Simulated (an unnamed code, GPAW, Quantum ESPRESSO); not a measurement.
# Bands by layer and vacuum level of monolayer T-NiO2, part 3 of 8

Aim: the bands that angle-resolved photoemission would see on monolayer T-NiO2, and the vacuum level.

unnamed code, Quantum ESPRESSO 7.5 and GPAW 26.7.0; DFT, PBEsol+U, plane-wave PAW, default files, scalar-relativistic (the session's first sound run).

So far. Step 2 (The crystal that the slab is cut from): At this lattice the functional leaves a pressure of -3.2 GPa, which narrows the bands against the functional's own equilibrium. The starting moments died away, so the state found is non-magnetic.

## Step 4: Layer-resolved bands, DOS and potential (continued)

Peaks of A(k,E) at the labelled points: for each region the eleven nearest the zero at most, each over 6 % of that point's highest, and the highest may be left out; weight and spread sum the levels within three half widths or 0.3 eV, so near peaks share levels. Peaks of the spectral function, the first 40 of 66 rows:

```tsv
point	weight on	E (eV)	A (1/eV)	weight near the peak	rms spread of levels (eV)
K	total	-5.91	15.83	4	0
K	total	-4.47	8.145	2	0
K	total	-3.57	8.475	2	0
K	total	-3.09	16.1	4	0
K	total	-2.05	8.136	2	0
K	total	-1.23	16	4	0
K	total	2.27	15.75	4	0
K	top	-5.91	0.268	0.068	0
K	top	-4.47	0.222	0.055	0
K	top	-3.09	0.441	0.111	0
K	top	-2.05	0.301	0.073	0
K	top	-1.23	0.99	0.249	0
K	top	2.27	0.534	0.136	0
K	middle	-5.91	9.499	2.402	0
K	middle	-4.47	2.342	0.558	0
K	middle	-3.57	6.739	1.622	0
K	middle	-3.09	10.28	2.555	0
K	middle	-2.05	1.083	0.235	0
K	middle	-1.23	8.039	2.016	0
K	middle	2.27	8.989	2.283	0
Γ	total	-6.01	8.288	2	0
Γ	total	-5.45	15.99	4	0
Γ	total	-3.45	15.92	4	0
Γ	total	-0.71	11.29	4	0.059
Γ	total	-0.63	11.68	4	0.059
Γ	total	-0.31	16.53	4	0
Γ	total	2.99	15.75	4	0
Γ	top	-6.01	0.436	0.109	0
Γ	top	-5.45	0.074	0.016	0
Γ	top	-0.63	1.191	0.394	0.057
Γ	top	-0.33	0.428	0.333	0.13
Γ	top	2.99	0.238	0.06	0
Γ	middle	-6.01	5.065	1.212	0
Γ	middle	-5.45	11.93	2.993	0
Γ	middle	-3.45	12.53	3.152	0
Γ	middle	-0.73	4.647	1.531	0.057
Γ	middle	-0.33	2.308	1.079	0.148
Γ	middle	2.99	7.664	1.947	0
M	total	-4.47	9.637	4	0.085
M	total	-4.31	9.767	4	0.085
```

The DOS has structure finer than the step of the table below, so its rows give means over 2 eV, whole bins alone (the curve runs from -20.5 to 11.6 eV). Peaks (eV: height): total -16.5: 4.80, -4.3: 5.33, -3.6: 5.16, 2.3: 5.75; O 2p -1.3: 2.98, -0.9: 3.06, -0.4: 3.24, 2.3: 3.14; Ni 3d -5.2: 1.96, -4.3: 3.57, -3.6: 3.15, 2.3: 2.42; O 2s -16.5: 4.37; Ni 4s -18.4: 0.197, -18.1: 0.210, 10.4: 0.205, 11.5: 0.244.

* holds the states left over by the projection beside any projected weight of its own. The DOS by E, zero at the valence-band maximum; means over each step; values in states/eV/cell:

```tsv
E (eV)	total	O 2p	Ni 3d	O 2s	Ni 4s	Ni 4p*
-18	0.758	0.0270	0.0135	0.589	0.125	0.00184
-16	1.24	0.0129	0.0824	1.13	0.00700	0.00185
-14	0	0	0	0	0	0
-12	0	0	0	0	0	0
-10	0	0	0	0	0	0
-8	0.0104	0.00417	0.00559	1.6e-4	4.6e-4	4.7e-5
-6	1.82	0.640	1.12	0.0295	0.0196	0.0105
-4	3.20	1.13	1.98	0.0364	0.0398	0.0157
-2	2.35	1.47	0.753	0.0591	0.0416	0.0251
0	1.62	1.39	0.204	0.0122	0.00108	0.0142
2	1.95	1.09	0.815	0.0377	8.8e-4	0.0112
4	0.0467	0.0285	0.0180	1.7e-5	4.4e-6	1.3e-4
6	0	0	0	0	0	0
8	0.200	0.00335	4.6e-5	0.0128	0.0331	0.151
10	0.997	0.0113	5.0e-4	0.0237	0.0867	0.875
```

Simulated valence spectra by photon energy, shown to 13 eV, since a deeper line would dwarf them at some energies; the 100 % can be that line's tail at the edge; this run's widths, added to any smearing of the DOS itself: Gaussian 0.6 eV, Lorentzian 0.1 eV. Intensity against binding energy, zero at the valence-band maximum; values in % of the maximum within 13 eV:

```tsv
binding energy (eV)	21.2 eV	40.8 eV	250 eV	1486.7 eV	8047.8 eV
-1	1.50	1.46	0.597	0.564	0.647
0	56.1	50.6	13.3	11.3	11.5
1	97.5	96.2	41.1	39.3	44.6
2	56.8	61.0	34.9	35.5	51.1
3	43.3	57.8	51.2	51.8	58.5
4	70.0	98.4	93.6	93.7	94.1
5	41.8	62.1	63.1	63.2	59.9
6	36.5	53.1	52.7	52.9	49.8
7	10.7	14.6	13.5	13.7	16.8
8	0.549	0.758	0.701	0.729	0.895
9	0.269	0.370	0.338	0.369	0.541
10	0.172	0.239	0.218	0.259	0.475
11	0.122	0.176	0.163	0.219	0.511
12	-	0.143	0.139	0.220	0.641
```

Maxima picked by a test of local sharpness, so broad peaks and shoulders can be missing; peaks within 0.45 eV of a curve's cut are left out. Valence peaks, by row:

```tsv
photon energy (eV)	binding energy (eV)	height (% of the maximum within 13 eV)	main shell	its share (%)
21.2	3.868	70.22	O 2p	73.7
21.2	0.6178	100	O 2p	95.73
40.8	16.62	25.38	O 2s	76.21
40.8	4.218	100	Ni 3d	57.85
40.8	2.118	61.67	O 2p	70.3
40.8	1.018	96.29	O 2p	81.64
250	16.62	42.39	O 2s	81.01
250	4.318	100	Ni 3d	92.65
250	1.218	43.71	Ni 3d	68.57
1487	16.62	131.9	O 2s	93.65
1487	4.318	100	Ni 3d	92.66
1487	1.268	42.9	Ni 3d	70.42
8048	16.62	570.9	O 2s	97.85
8048	4.268	100	Ni 3d	71.58
8048	2.318	55.03	Ni 3d	43.01
8048	1.368	52.84	Ni 3d	43.98
```

From the valence-band maximum. The planar mean, electrostatic potential by z:

z (Å), planar mean, electrostatic potential (eV) and a bar from the least value:
```
      0.0        8.7 ##############################
      0.5        8.7 ##############################
      1.0        8.7 ##############################
      1.5        8.7 ##############################
      2.0        8.7 ##############################
      2.5        8.7 ##############################
      3.0        8.7 ##############################
      3.5        8.7 ##############################
      4.0        8.7 ##############################
      4.5        8.7 ##############################
      5.0        8.7 ##############################
      5.5        8.7 ##############################
      6.0        8.6 ##############################
      6.5        8.1 #############################
      7.0        3.2 #######################
      7.5       -5.9 ############
      8.0      -12.0 ####
      8.5      -15.3 
      9.0      -10.9 ######
      9.5       -4.5 #############
     10.0        5.2 ##########################
     10.5        8.2 #############################
     11.0        8.6 ##############################
     11.5        8.7 ##############################
     12.0        8.7 ##############################
     12.5        8.7 ##############################
     13.0        8.7 ##############################
     13.5        8.7 ##############################
     14.0        8.7 ##############################
     14.5        8.7 ##############################
     15.0        8.7 ##############################
     15.5        8.7 ##############################
     16.0        8.7 ##############################
     16.5        8.7 ##############################
```

The intensity has structure finer than the step of the table below, so its rows give means over 1 eV, whole bins alone (the curve runs from -20.5 to 1.46 eV). Peaks (eV: height): O K -3.8: 54.3, -0.5: 99.9; O K, E along x -3.8: 72.3, -2.1: 68.9, -0.5: 75.2; O K, E along y -3.8: 72.3, -2.1: 68.9, -0.5: 75.2; O K, E along z -1.0: 151; Ni L-alpha -4.2: 99.8.

Shapes are the site's partial DOS without matrix elements, which overweights lines from ligand s bands. The intensity by emission energy less the core level's binding energy, zero at the valence-band maximum; means over each step; values in % of the unpolarised maximum:

```tsv
emission energy less the core level's binding energy (eV)	O K	O K, E along x	O K, E along y	O K, E along z	Ni L-alpha
-20	0.0485	0.0371	0.0371	0.0714	0.201
-19	0.300	0.0824	0.0824	0.734	0.375
-18	1.08	0.410	0.410	2.43	1.02
-17	1.58	0.681	0.681	3.36	4.78
-16	0.307	0.150	0.150	0.620	3.12
-15	0.0825	0.0738	0.0738	0.0998	0.583
-14	0.0847	0.0835	0.0835	0.0872	0.438
-13	0.0990	0.101	0.101	0.0946	0.472
-12	0.122	0.128	0.128	0.112	0.575
-11	0.159	0.168	0.168	0.141	0.760
-10	0.221	0.237	0.237	0.190	1.09
-9	0.343	0.372	0.372	0.284	1.77
-8	0.740	0.825	0.825	0.569	3.89
-7	9.64	11.3	11.3	6.26	20.6
-6	26.4	27.4	27.4	24.5	54.4
-5	32.5	36.0	36.0	25.3	75.1
-4	51.1	67.0	67.0	19.1	95.2
-3	38.1	49.5	49.5	15.3	60.4
-2	54.3	61.6	61.6	39.7	36.1
-1	92.3	67.1	67.1	143	29.7
0	56.2	35.8	35.8	97.0	10.3
```

Window up to 11.6 eV. Shell moments, by row:

```tsv
element	shell	occupied states an atom	centre of occupied part (eV)	rms width of occupied part (eV)	centre up to the window's top (eV)	rms width up to the window's top (eV)
O	2s	1.861	-15.94	3.703	-14.96	5.897
O	2p	4.674	-2.622	2.369	-1.602	3.004
Ni	4s	0.4699	-11.74	7.147	-2.64	12.09
Ni	4p*	0.1385	-3.468	3.727	9.72	3.132
Ni	3d	8.314	-4.28	2.474	-3.163	3.368
```

The spectra weight each projected shell by its atomic cross section (Dirac–Hartree–Slater) and angular factor, for unpolarised light with the analyser at 45° from the beam. Broadening, on top of any smearing of the DOS itself: a Gaussian of 0.6 eV and a Lorentzian of 0.1 eV plus 0 times the binding energy (full widths), Fermi edge at 300 K. Each atom is damped by exp[−depth/(λ cos θ)], θ = 0° from the normal, λ from the universal curve. Curves are cut 10 eV under the photon energy, above any shell that the free atom's threshold puts out of reach, or at the lower edge of the window: 11.2 eV at 21.2 eV, 20.6 eV at 40.8 eV, 20.6 eV at 250 eV, 20.6 eV at 1486.7 eV and 20.6 eV at 8047.8 eV. A star in tables and legends marks shells that hold the states left over by the projection (0.5 % of the filled ones), a stand-in for orbitals that the files don't project on. Dipole terms alone, which is rough above 3 keV; no background, satellites or final-state effects.

How the area divides among the shells (%):

```tsv
shell	21.2 eV	40.8 eV	250 eV	1486.7 eV	8047.8 eV
O 2s	0.0	5.1	11.3	31.7	65.3
O 2p	83.1	56.1	12.1	6.6	2.8
Ni 4s	0.0	0.1	0.2	1.5	10.5
Ni 3d	16.9	38.7	76.5	60.0	21.2
```

Regions along c: top from 9.9 to 13.4 Å, middle from 7.9 to 9.1 Å.

States with weight above 0.08 nearest the zero at K of the zone, within the window kept, -6.9 to 3.0 eV (levels that the program groups as degenerate share a row):

```tsv
E (eV)	weight, total	weight, top	weight, middle	spin
-3.57	1.00	0.00	0.81	down
-3.57	1.00	0.00	0.81	up
-3.10	2.00	0.06	1.28	down
-3.10	2.00	0.06	1.28	up
-2.04	1.00	0.04	0.12	down
-2.04	1.00	0.04	0.12	up
-1.23	2.00	0.12	1.01	down
-1.23	2.00	0.12	1.01	up
2.26	2.00	0.07	1.14	down
2.26	2.00	0.07	1.14	up
```

States with weight above 0.08 nearest the zero at Γ of the zone, within the window kept, -6.9 to 3.0 eV (levels that the program groups as degenerate share a row):

```tsv
E (eV)	weight, total	weight, top	weight, middle	spin
-3.44	2.00	0.01	1.58	down
-3.44	2.00	0.01	1.58	up
-0.73	1.00	0.07	0.48	down
-0.73	1.00	0.07	0.48	up
-0.61	1.00	0.12	0.29	down
-0.61	1.00	0.12	0.29	up
-0.32	2.00	0.04	0.25	down
-0.32	2.00	0.04	0.25	up
3.00	2.00	0.03	0.97	down
3.00	2.00	0.03	0.97	up
```

States with weight above 0.08 nearest the zero at M of the zone, within the window kept, -6.9 to 3.0 eV (levels that the program groups as degenerate share a row):

```tsv
E (eV)	weight, total	weight, top	weight, middle	spin
-2.65	1.00	0.01	0.74	down
-2.65	1.00	0.01	0.74	up
-2.01	1.00	0.02	0.20	down
-2.01	1.00	0.02	0.20	up
-1.51	1.00	0.05	0.58	down
-1.51	1.00	0.05	0.58	up
-1.03	1.00	0.10	0.23	down
-1.03	1.00	0.10	0.23	up
2.30	1.00	0.04	0.62	down
2.30	1.00	0.04	0.62	up
```

The largest force component on a free atom is 0.005 eV/Å, so the atoms are at rest for these settings too. The starting moments died away, so the state found is non-magnetic.

Cost of the run (unnamed code, SCF, states at listed k-points, fields at the nuclei and DOS, PBEsol+U, spin-polarised, NiO2, 3 atoms, k-mesh 12×12×1, cutoff 420 eV): 9.4 s of wall time on 4 threads of Intel Xeon Platinum 8259CL at 2.50GHz (Skylake/Cascade Lake), shared host.

(Continued in part 4 of 8.)

[Logs are printed without paths, hosts, clocks, repeated set-up lines and the standing remarks that a program may print on its own settings, such as how far it seeks lower states.]

[Hosts, paths, dates, database ids (printed as entryN), source tags and the programs' standing remarks are cut or masked in the printed files.]

[Maps of the electrostatic potential energy from the unnamed code leave out the sawtooth potential of an applied field or a dipole correction, so their vacuum need not be flat; work functions include it.]
